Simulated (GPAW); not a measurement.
## A GW run on CsSnBr3 (Pm-3m) in GPAW, with inputs changed

Aim: change inputs of a GW run on CsSnBr3 (Pm-3m) and see what moves.

Main program and level: GPAW 26.7.0; PBE and many-body steps on it, plane waves.

## Step 1: The structure

Symmetry: Pm-3m, No. 221, cubic system. Conventional cell: a = 5.839 Å, b = 5.839 Å, c = 5.839 Å, α = 90.00°, β = 90.00°, γ = 90.00°. Nearest to Cs lie 12 Br at 4.13 Å. Sn has 6 Br at 2.92 Å nearest. Nearest to Br lie 2 Sn at 2.92 Å and 4 Cs at 4.13 Å. Farther neighbours and most contacts between anions are not listed.

Structure file:

```xyz
5
Lattice="5.8390 0.0000 0.0000 0.0000 5.8390 0.0000 0.0000 0.0000 5.8390" Properties=species:S:1:pos:R:3 pbc="T T T"
Cs    0.0000    0.0000    0.0000
Sn    2.9195    2.9195    2.9195
Br    2.9195    0.0000    2.9195
Br    2.9195    2.9195    0.0000
Br    0.0000    2.9195    2.9195
```

The cell and positions are those that the Materials Project relaxed with its own functionals (PBE, PBE+U or r2SCAN), kept fixed. Spin-orbit coupling is left out unless a step names it.

## Step 2: Base

This step: GPAW 26.7.0; G0W0 on PBE, plane waves, PAW.

Now the one-shot GW correction: screening in the RPA, then the self-energy of the levels asked for.

Input file run.py:

```python
import json
import numpy as np
from gpaw.mpi import world
from gpaw.response.g0w0 import G0W0

gw = G0W0('full.gpw',
    filename='gw',
    kpts=[0, 9],
    bands=(20, 24),
    ecut=48,
    nbands=150,
    integrate_gamma='WS',
    ppa=True)
gw.calculate()
res = {mode: {k: v for k, v in r.items() if k != 'sigma_eskwn'}
       for mode, r in gw.all_results.items()}

if world.rank == 0:
    with open('result.json', 'w') as f:
        json.dump(res, f, default=lambda x: x.tolist())
```

On the command line:

```sh
$ mpirun -n 4 gpaw python run.py
```

Numbers of over 12 decimals in the logs are rounded to 6 here.

What it wrote:

```text
Using integrator: PointIntegrator
FrequencyGridDescriptor(from 0.000+0.000j to 0.000+27.211j eV, 2 points)
Nonperiodic BCs:  [False False False]
Using integrator: PointIntegrator
FrequencyGridDescriptor(from 0.000+0.000j to 0.000+27.211j eV, 2 points)
Nonperiodic BCs:  [False False False]
  ___  _ _ _
 |   || | | |
 | | || | | |
 |__ ||_____|
 |___|

BZ k-points: Symmetries present (total): 48

  [... matrices ...]
64 k-points: 4 x 4 x 4 Monkhorst-Pack grid + [1/8,1/8,1/8]
10 k-points in the irreducible part of the Brillouin zone
       k-points in crystal coordinates                weights
   0:     0.00000000    0.00000000    0.00000000          1/64
   1:     0.25000000    0.00000000    0.00000000          6/64
   2:     0.25000000    0.25000000    0.00000000         12/64
   3:     0.25000000    0.25000000    0.25000000          8/64
   4:     0.50000000    0.00000000    0.00000000          3/64
   5:     0.50000000    0.25000000    0.00000000         12/64
   6:     0.50000000    0.25000000    0.25000000         12/64
   7:     0.50000000    0.50000000    0.00000000          3/64
   8:     0.50000000    0.50000000    0.25000000          6/64
   9:     0.50000000    0.50000000    0.50000000          1/64

Distributing spins, k-points and bands (1 x 2 x 4) over 4 processes
Number of blocks: 1

Quasi particle states:
k-points (IBZ indices): [0, 9]
Band range: (20, 24)
  [... matrices ...]
Computational parameters:
Plane wave cut-off: 48 eV
Number of bands: 150
Coulomb cutoff: None
Broadening: 0.1 eV

fxc modes: GW
Kernel: RPA
Using Godby-Needs plasmon-pole approximation:
  Fitting energy: i*E0, E0 = 1.000 Hartree
Summing all q:

Calculating screened Coulomb potential
No Coulomb truncation
FrequencyGridDescriptor(from 0.000+0.000j to 0.000+27.211j eV, 2 points)
Removing empty qpoint cache files...

Calculating chi0 body with:
    Ground state adapter containing:
    Number of spins: 1
    Number of kpoints: 64
    Number of irreducible kpoints: 10
    Number of completely occupied states: 22
    Number of partially occupied states: 22
    Occupied states memory: 9.063720703125 M / cpu

    Linear response parametrization:
    q_c: [0.0, 0.0, 0.0]
    Number of frequency points: 2
    Planewave cutoff: 48.0
    Number of bands: 150
    Number of planewaves: 147
    Broadening (eta): 1e-06
    comm.size: 4
    kncomm.size: 4
    blockcomm.size: 1

    Memory estimate of potentially large arrays:
        chi0_wGG: 0.659454 M / cpu
Integrating chi0 body.

Symmetries of q_c:
    Direct symmetries (Uq -> q): 48
    Indirect symmetries (TUq -> q): 0
In total 48 allowed symmetries.

  [... matrices ...]
10 groups of equivalent kpoints. 84.375% reduction.

Integral kind: response function
Integrating chi0 head and wings.

Symmetries of q_c:
    Direct symmetries (Uq -> q): 48
    Indirect symmetries (TUq -> q): 0
In total 48 allowed symmetries.

  [... matrices ...]
10 groups of equivalent kpoints. 84.375% reduction.

Integral kind: response function wings

Calculating chi0 body with:
    Ground state adapter containing:
    Number of spins: 1
    Number of kpoints: 64
    Number of irreducible kpoints: 10
    Number of completely occupied states: 22
    Number of partially occupied states: 22
    Occupied states memory: 9.063720703125 M / cpu

    Linear response parametrization:
[... the further q-points ...]

Results:
f:      Occupation numbers
eps:     KS-eigenvalues [eV]
vxc:     KS vxc [eV]
exx:     Exact exchange [eV]
sigma:   Self-energies [eV]
dsigma:  Self-energy derivatives
Z:       Renormalization factors
qp:      QP-energies [eV]

k-point 0 (0): (0.000, 0.000, 0.000)                GW
band       f     eps     vxc     exx   sigma  dsigma       Z      qp
                                                                   GW
  20   1.000   0.483 -15.460 -19.256   2.960  -0.286   0.778  -0.167
  21   1.000   0.483 -15.460 -19.256   2.960  -0.286   0.778  -0.167
  22   0.000   5.605  -7.272  -3.760  -3.258  -0.189   0.841   5.818
  23   0.000   6.643  -7.074  -3.428  -3.171  -0.185   0.844   7.044

k-point 1 (9): (0.500, 0.500, 0.500)                GW
band       f     eps     vxc     exx   sigma  dsigma       Z      qp
                                                                   GW
  20   1.000   0.852 -15.808 -19.580   2.955  -0.280   0.781   0.214
  21   1.000   3.360 -17.325 -17.963   0.974  -0.252   0.799   3.628
  22   0.000   3.842 -11.559  -8.019  -2.902  -0.244   0.804   4.355
  23   0.000   3.842 -11.559  -8.019  -2.902  -0.244   0.804   4.355
```

Wall time 2 min (4 MPI ranks of Arm Neoverse V1, shared host); peak memory 2.7 GiB.

This step gave:

```
G0W0 gap on the points computed              : 0.7263 eV
least direct G0W0 gap on the computed points : 0.7263 eV
Z at the valence top                         : 0.7986
Z at the conduction bottom                   : 0.8039
starting gap on the mesh                     : 0.4823 eV
k of the valence top                         : 0.5, 0.5, 0.5
k of the conduction bottom                   : 0.5, 0.5, 0.5
```

The gap on the mesh goes from 0.48 eV to 0.73 eV, a correction of +0.24 eV.

## Step 3: Point off the mesh

run.py, as its differences from that of step 2:

```diff
@@ -7,6 +7,6 @@
     filename='gw',
-    kpts=[0, 9],
+    kpts=[[0.137, 0.291, 0]],
     bands=(20, 24),
-    ecut=48,
-    nbands=150,
+    ecut=64,
+    nbands=231,
     integrate_gamma='WS',
```

On the command line:

```sh
$ mpirun -n 4 gpaw python run.py
```

What it wrote:

```text

--- the script ended with ---
ValueError: Could not find k-point: [0.137, 0.291, 0]
```

Wall time 12 s (4 MPI ranks); peak memory 0.74 GiB.

The run stopped with an error after 12 s.

The program's words: ValueError: Could not find k-point: [0.137, 0.291, 0]

The fault put into this input: point off the mesh.

## Step 4: The runs together

Times are wall times on 4 MPI ranks of Arm Neoverse V1, shared host, good to a factor of about two.

```
 run   mesh  bands  screening cutoff (eV)  DFT gap (eV)  gap on the mesh (eV)  direct (eV)   time
base  4×4×4    150                     48         0.482                 0.726        0.726  2 min
```

## Step 5: Outcome

- base: 0.726 eV
- known limits: not at the basis limit; no spin-orbit coupling; coarse k mesh

What this shows: Bands and cutoff are finite, so the gap is not at the basis limit. The miss can reach some tenths of an eV and take either sign; the mesh is an error of its own. These stock PAW sets were not made for GW; the filled d or f shell of Br lies in the frozen core, which bears on start and correction. In the G0W0 run levels were corrected at 2 k points alone, so a gap called «on the mesh» is the least over those, and an edge elsewhere would be missed. The 4×4×4 mesh is coarse for this cell, which bears on the long-range parts of exchange and screening. This is the ideal cubic cell; many perovskites, halides above all, are cubic only on average, and local tilts or off-centring can widen the gap. The many-body steps are scalar-relativistic: spin-orbit coupling is not in them.

[Paths, hosts, dates, memory and timing lines, banners, echoed tables and standing remarks are left out of the program output.]

[Logs are printed without paths, hosts, clocks, repeated set-up lines and the standing remarks that a program may print on its own settings, such as how far it seeks lower states.]

[Runs of the session that timed out or met a known fault of the program may be left out.]

[Hosts, paths, dates, database ids (printed as entryN), source tags and the programs' standing remarks are cut or masked in the printed files.]
